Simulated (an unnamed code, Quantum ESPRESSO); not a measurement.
**CsI (Fm-3m): Raman and infrared activity**

Which lines does CsI (Fm-3m) show in Raman and infrared spectra?

Calculated with Quantum ESPRESSO 8.0 development, patched; DFT LDA, scalar-relativistic, plane waves, PseudoDojo norm-conserving pseudopotentials.

Most raw output is cut from this account.

### 1. The starting structure

The structure is cubic, space group Fm-3m (No. 225). The conventional cell has a = 7.810 Å, b = 7.810 Å, c = 7.810 Å, α = 90.00°, β = 90.00°, γ = 90.00°. Nearest to Cs lie 6 I at 3.91 Å. Nearest to I lie 6 Cs at 3.91 Å. Farther neighbours and most contacts between anions are not listed.

### 2. A probe with smearing

Before anything dear is run, a loose run with smearing shows whether this is a metal and how far the cell is from rest.

The input, probe.in:

```
&control
   calculation = 'scf'
   prefix = 'x'
   outdir = './tmp'
   pseudo_dir = './pseudo'
   tprnfor = .true.
   tstress = .true.
   verbosity = 'high'
/
&system
   ibrav = 2
   celldm(1) = 14.75906811
   nat = 2
   ntyp = 2
   ecutwfc = 70.0
   occupations = 'smearing'
   smearing = 'gaussian'
   degauss = 0.01
/
&electrons
   conv_thr = 1.0d-07
   mixing_beta = 0.7
   electron_maxstep = 100
/
ATOMIC_SPECIES
 Cs    132.9055  Cs.upf
 I     126.9045  I.upf
ATOMIC_POSITIONS crystal
 Cs     0.000000000   0.000000000   0.000000000
 I      0.500000000   0.500000000   0.500000000
K_POINTS automatic
 4 4 4 0 0 0
```

Run with:

```bash
> OMP_NUM_THREADS=1 mpirun -n 2 pw.x -nk 2 -in probe.in > probe.out
```

On 2 MPI ranks of Intel Xeon Platinum 8375C at 2.90GHz (Ice Lake), shared host.

This step gave:

```
volume per atom   : 59.55 Å³
pressure          : -1.285 GPa
gap on the k-mesh : 3.537 eV
```

A gap of 3.5 eV opens on this mesh, so the crystal is taken as an insulator; the start stands at -1.3 GPa.

### 3. Relaxing the cell and atoms

The relaxation runs at a cutoff a fifth above that of the response, since stress converges more slowly with the basis than frequencies do. Forces and stress are brought to rest with tight thresholds.

The input, relax.in:

```
&control
   calculation = 'vc-relax'
   prefix = 'x'
   outdir = './tmp'
   pseudo_dir = './pseudo'
   tprnfor = .true.
   tstress = .true.
   forc_conv_thr = 2.0d-05
   etot_conv_thr = 1.0d-07
   nstep = 40
/
&system
   ibrav = 2
   celldm(1) = 14.75906811
   nat = 2
   ntyp = 2
   ecutwfc = 84
   occupations = 'fixed'
   nbnd = 10
/
&electrons
   conv_thr = 1.0d-11
   mixing_beta = 0.7
   electron_maxstep = 100
/
&ions
/
&cell
   press_conv_thr = 0.2
/
ATOMIC_SPECIES
 Cs    132.9055  Cs.upf
 I     126.9045  I.upf
ATOMIC_POSITIONS crystal
 Cs     0.000000000   0.000000000   0.000000000
 I      0.500000000   0.500000000   0.500000000
K_POINTS automatic
 4 4 4 0 0 0
```

Run with:

```bash
> OMP_NUM_THREADS=1 mpirun -n 2 pw.x -nk 2 -in relax.in > relax.out
```

The steps of the relaxation:

```tsv
step	energy less that of the first step (eV)	largest force (eV/Å)	pressure (GPa)	volume (Å³)
1	0.0000	0.0000	-1.29	119.10
2	-0.0062	0.0000	-1.25	118.32
3	-0.0150	0.0000	-1.19	117.16
4	-0.0272	0.0000	-1.08	115.43
5	-0.0433	0.0000	-0.91	112.87
6	-0.0612	0.0000	-0.60	109.10
7	-0.0722	0.0000	0.00	103.60
8	-0.0722	0.0000	0.00	103.59
9	-0.0720	0.0000	0.00	103.59
```

```tsv
conventional cell, symmetrised	before	after	change
a (Å)	7.810	7.455	-4.5 %
b (Å)	7.810	7.455	-4.5 %
c (Å)	7.810	7.455	-4.5 %
volume (Å³/atom)	59.55	51.80	-13.0 %
```

The relaxed structure:

```
CELL_PARAMETERS angstrom
-3.72761 0.00000 3.72761
0.00000 3.72761 3.72761
-3.72761 3.72761 0.00000
ATOMIC_POSITIONS crystal
Cs 0.00000 0.00000 0.00000
I 0.50000 0.50000 0.50000
```

The last row of the table of steps is pw.x's closing run on a basis chosen anew for the final cell, so its energy can jump.

This step gave:

| Property | Result |
| --- | --- |
| volume per atom | 51.80 Å³ |
| pressure | -0.001 GPa |
| gap on the k-mesh | 3.83 eV |

The volume changes by -13.0 % from the cell with which this run began.

### 4. Self-consistent run for the response

The response is built on this ground state, so it is converged far tighter than an energy would need. With a gap, occupations are fixed, which also allows the response to an electric field.

The input, scf.in:

```
&control
   calculation = 'scf'
   prefix = 'x'
   outdir = './tmp'
   pseudo_dir = './pseudo'
   tprnfor = .true.
   tstress = .true.
/
&system
   ibrav = 2
   celldm(1) = 14.08831711
   nat = 2
   ntyp = 2
   ecutwfc = 70.0
   occupations = 'fixed'
   nbnd = 10
/
&electrons
   conv_thr = 1.0d-12
   mixing_beta = 0.7
   electron_maxstep = 100
/
ATOMIC_SPECIES
 Cs    132.9055  Cs.upf
 I     126.9045  I.upf
ATOMIC_POSITIONS crystal
 Cs     0.000000000   0.000000000   0.000000000
 I      0.500000000   0.500000000   0.500000000
K_POINTS automatic
 4 4 4 0 0 0
```

Run with:

```bash
> OMP_NUM_THREADS=1 mpirun -n 2 pw.x -nk 2 -in scf.in > scf.out
```

Numbers from this step:

- pressure: -0.003000 GPa

The cell stands at -0.0030 GPa, close enough for phonons.

### 5. Linear response at Γ

At q = 0 one unit cell holds all displacements; symmetry groups them into irreducible representations that are solved one by one. The response to a field gives ε∞ and the Born charges, which polar modes need. Third-order response adds the Raman tensors.

The input, ph.in:

```
phonons
&inputph
   prefix = 'x'
   outdir = './tmp'
   fildyn = 'g.dyn'
   tr2_ph = 1.0d-18
   epsil = .true.
   lraman = .true.
   elop = .true.
/
0.000000000000 0.000000000000 0.000000000000
```

Run with:

```bash
> OMP_NUM_THREADS=1 mpirun -n 2 ph.x -nk 2 -in ph.in > ph.out
```

Hardware: 2 MPI ranks.

This step gave:

```yaml
miss_of_the_charge_sum_rule: 0.01000 e
largest_acoustic_frequency_at_the_zone_centre_before_the_sum_rule: 0.2 cm⁻¹
highest_optical_zone_centre_mode_no_lo_to_term: 71.63 cm⁻¹
lowest_optical_zone_centre_mode: 71.63 cm⁻¹
mean_high_frequency_dielectric_constant: 3.061
largest_born_charge_in_size_third_of_the_trace: 1.216 e
```

Born charge (rows field, columns displacement), before the sum rule (e), principal values of the symmetric part by kind of site:

```tsv
atom	atoms with these values	low	middle	high	mean
Cs1	1	1.21	1.21	1.21	1.21
I2	1	-1.22	-1.22	-1.22	-1.22
```

In full for Cs1:

```
1.21 0.00 0.00
0.00 1.21 0.00
0.00 0.00 1.21
```

High-frequency dielectric tensor:

```
3.06 0.00 0.00
0.00 3.06 0.00
0.00 0.00 3.06
```

The acoustic modes at Γ come out as far as 0.2 cm⁻¹ from zero, where they should vanish, a small numerical error; the Born charges miss their sum rule by 0.010 e, which is good.

### 6. Modes with the sum rule

A rigid shift of the crystal must cost nothing, but grids and finite bases break this; the acoustic sum rule is imposed before the matrix is diagonalised again. With Born charges the intensities follow, and the static dielectric tensor.

The input, dynmat.in:

```
&input
   fildyn = 'g.dyn'
   asr = 'simple'
   fileig = 'dynmat.eig'
   lperm = .true.
/
```

Run with:

```bash
> dynmat.x -in dynmat.in > dynmat.out
```

This step gave:

```yaml
mean_static_dielectric_constant: 5.151
```

Unit eigenvectors of the mass-weighted matrix after the sum rule; no LO-TO term. Modes at Γ, with each element's share of the kinetic energy:

```tsv
mode	frequency (cm⁻¹)	symmetry	Cs %	I %
1	0.0	acoustic	51	49
2	0.0	acoustic	51	49
3	0.0	acoustic	51	49
4	71.6	T1u	49	51
5	71.6	T1u	49	51
6	71.6	T1u	49	51
```

Displacements in mode 5 (71.6 cm⁻¹), the largest set to 1:
```
Cs1  0.00  0.00 -0.95
I2   0.00  0.00  1.00
```

Degenerate modes summed, no LO-TO term. Lines of the infrared spectrum (strongest = 100):

```tsv
position (cm⁻¹)	lines merged	label	IR intensity, relative
72	3	T1u	100
```

Static dielectric tensor (ions relaxed, fixed cell):

```
5.15 0.00 0.00
0.00 5.15 0.00
0.00 0.00 5.15
```

The rule moves no optical mode by more than 0.1 cm⁻¹.

### 7. Sum rules set otherwise (asr no)

Without the rule the raw error of the acoustic modes shows.

The input, dynmat.in:

```
&input
   fildyn = 'g.dyn'
   asr = 'no'
   fileig = 'dynmat.eig'
   lperm = .true.
/
```

Run with:

```bash
> dynmat.x -in dynmat.in > dynmat.out
```

This step gave:

| Property | Result |
| --- | --- |
| mean static dielectric constant | 5.152 |

Zone-centre frequencies as printed; negative means imaginary. Modes:

```tsv
mode	frequency (cm⁻¹)
1	0.2
2	0.2
3	0.2
4	71.63
5	71.63
6	71.63
```

Against the first rule no mode moves by more than 0.3 cm⁻¹.

### 8. Sum rules set otherwise: a sum rule for molecules or wires on a crystal

This rule also removes rotations, which suits wires and not a crystal; it is tried to see the harm.

The input, dynmat.in:

```
&input
   fildyn = 'g.dyn'
   asr = 'one-dim'
   fileig = 'dynmat.eig'
   lperm = .true.
/
```

Run with:

```bash
> dynmat.x -in dynmat.in > dynmat.out
```

Hardware: 1 thread.

The run ended normally, but on settings that are not sound.

The fault: a sum rule for molecules or wires on a crystal; here no optical mode moves by more than 0.1 cm⁻¹.

Zone-centre frequencies as printed; negative means imaginary. Modes:

```tsv
mode	frequency (cm⁻¹)
1	0
2	0
3	0
4	71.63
5	71.63
6	71.63
```

### 9. The LO-TO splitting (1 0 0)

A longitudinal polar mode sets up a macroscopic field that stiffens it; the term hangs on the direction from which q goes to zero.

The input, dynmat.in:

```
&input
   fildyn = 'g.dyn'
   asr = 'simple'
   fileig = 'dynmat.eig'
   q(1) = 1.0
   q(2) = 0.0
   q(3) = 0.0
/
```

Run with:

```bash
> dynmat.x -in dynmat.in > dynmat.out
```

Hardware: 1 thread.

Read from the output:

```
highest mode moved by the LO-TO term : 92.92 cm⁻¹
```

Zone-centre frequencies as printed; negative means imaginary. Modes:

```tsv
mode	frequency (cm⁻¹)
1	0
2	0
3	0
4	71.63
5	71.63
6	92.92
```

The field moves one mode, from 72 to 93 cm⁻¹; the others stay.

### 10. Cross-check with the unnamed code

The same cell goes through another code at the same cutoff. The files are of one family, but the unnamed code's library holds files of its own making for some heavy elements, so those for I may differ. Its k mesh is centred on Γ.

This step: DFT LDA, scalar-relativistic, plane waves, norm-conserving pseudopotentials of its library (PseudoDojo's, some remade) (unnamed code).

The input, input.yaml:

```yaml
crystal:
  lattice:
    - [-3.7276081774, 0.0, 3.7276081774]
    - [0.0, 3.7276081774, 3.7276081774]
    - [-3.7276081774, 3.7276081774, 0.0]
  atoms:
    - { symbol: Cs, position: [0.0, 0.0, 0.0] }
    - { symbol: I, position: [0.5, 0.5, 0.5] }
kpoints:
  mp_grid: { grid: [4, 4, 4] }
hamiltonian:
  xc: lda
  pseudopotentials: { kind: nc, accuracy: standard }
scf:
  occupations: { method: fixed }
output:
  eigenvalues: true
basis:
  ecutwfc: 952.399
phonons:
  method: dfpt
  dielectric: true
  rigid_motions: translations
  raman: true
```

Run with:

```bash
> dft run input.yaml --threads 2 --pin off --max-ram 4096MiB --backend cpu --events-out ev --progress --plain --runs-dir out
```

It took 2.8 min on 2 threads; peak memory 1.3 GiB; 5.6 min of CPU time.

Read from the output:

```yaml
gap_on_the_k_mesh: 3.830 eV
sum_rule_residual_before_enforcement: 2.12e-4 eV/Å²
miss_of_the_charge_sum_rule: 4.38e-4 e
estimated_error_of_the_dielectric_tensor: 0.006318
estimated_error_of_the_born_charges: 0.009765 e
highest_optical_zone_centre_mode_no_lo_to_term: 71.53 cm⁻¹
lowest_optical_zone_centre_mode: 71.53 cm⁻¹
mean_high_frequency_dielectric_constant: 3.046
largest_born_charge_in_size_third_of_the_trace: 1.206 e
mean_static_dielectric_constant: 5.125
highest_mode_moved_by_the_lo_to_term: 92.79 cm⁻¹
```

Transverse modes. Infrared lines, with heights relative to the strongest:

```tsv
position (cm⁻¹)	label	IR intensity ((D/Å)²/amu), degenerate modes summed, relative
72	T1u	100
```

The log warns that the force constants on this k mesh are to be taken as unconverged.

### 11. The two compared: QE PseudoDojo and the unnamed code, library NC

Numbers from this step:

```yaml
root_mean_square_difference: 0.1 cm⁻¹
largest_difference: 0.1 cm⁻¹
```

Frequencies side by side, by row:

```tsv
q (reciprocal lattice)	mode	QE PseudoDojo (cm⁻¹)	unnamed code, library NC (cm⁻¹)
0 0 0	1	0	0
0 0 0	2	0	0
0 0 0	3	0	0
0 0 0	4	71.63	71.53
0 0 0	5	71.63	71.53
0 0 0	6	71.63	71.53
```

The two runs side by side. Further quantities:

```tsv
quantity	QE PseudoDojo	unnamed code, library NC
mean ε∞	3.061	3.046
largest Born charge in size (e; the first before, the second after the charge sum rule)	1.216	1.206
summed IR intensity ((D/Å)²/amu)	1.562	1.55
```

At the zone centre the largest difference (acoustic modes at Γ apart) is 0.1 % of the highest mode.

### 12. Outcome

| Quantity | Value |
| --- | --- |
| space group after relaxation | Fm-3m |
| volume per atom | 51.8 Å³ |
| gap on the k-mesh | 3.83 eV |
| highest optical zone-centre mode (no LO-TO term) | 71.6 cm⁻¹ |
| highest mode moved by the LO-TO term | 92.9 cm⁻¹ |
| mean high-frequency dielectric constant | 3.06 |
| largest Born charge in size (third of the trace) | 1.22 e |
| mean static dielectric constant | 5.15 |
| imaginary optical modes at the zone centre (no q mesh in this session) | none |
| largest difference from the unnamed code, library NC | 0.1 cm⁻¹ |

What this shows: No mode is Raman active in this structure; the strongest infrared line lies at 72 cm⁻¹. At the LDA level the optical modes of CsI (Fm-3m) at the zone centre (no LO-TO term) lie at 72 cm⁻¹. Along the directions run, the highest mode that the macroscopic field moves lies at 93 cm⁻¹. Lattice motion raises the mean dielectric constant from 3.061 to 5.151. The Born charge of I is -1.216 e against a formal charge of -1, somewhat above it. The Lyddane-Sachs-Teller relation holds: (ωLO/ωTO)² is 1.68 and ε₀/ε∞ is 1.68. QE PseudoDojo and the unnamed code, library NC agree to 0.10 cm⁻¹ (0.1 % of the highest mode compared) on all solved modes but the acoustic ones at Γ, without the LO-TO term. These are harmonic frequencies at zero temperature: anharmonic shifts and linewidths and thermal expansion are left out. Spin-orbit coupling is left out, which can matter for the heavy elements here. The unnamed code's log warns that force constants on this k mesh are to be taken as unconverged, an error that the frequencies of both programs share. The build is a development version in which the Raman tensors of release 7.5 are mended; dynmat.x leaves out the electro-optic term of LO lines. The structure comes from a database and need not be the phase that is stable at ambient conditions.

[Host names and launcher messages were left out of these logs when they were recorded.]

[Logs are printed without paths, hosts, clocks, repeated set-up lines and the standing remarks that a program may print on its own settings, such as how far it seeks lower states.]

[Hosts, paths, dates, database ids (printed as entryN), source tags and the programs' standing remarks are cut or masked in the printed files.]
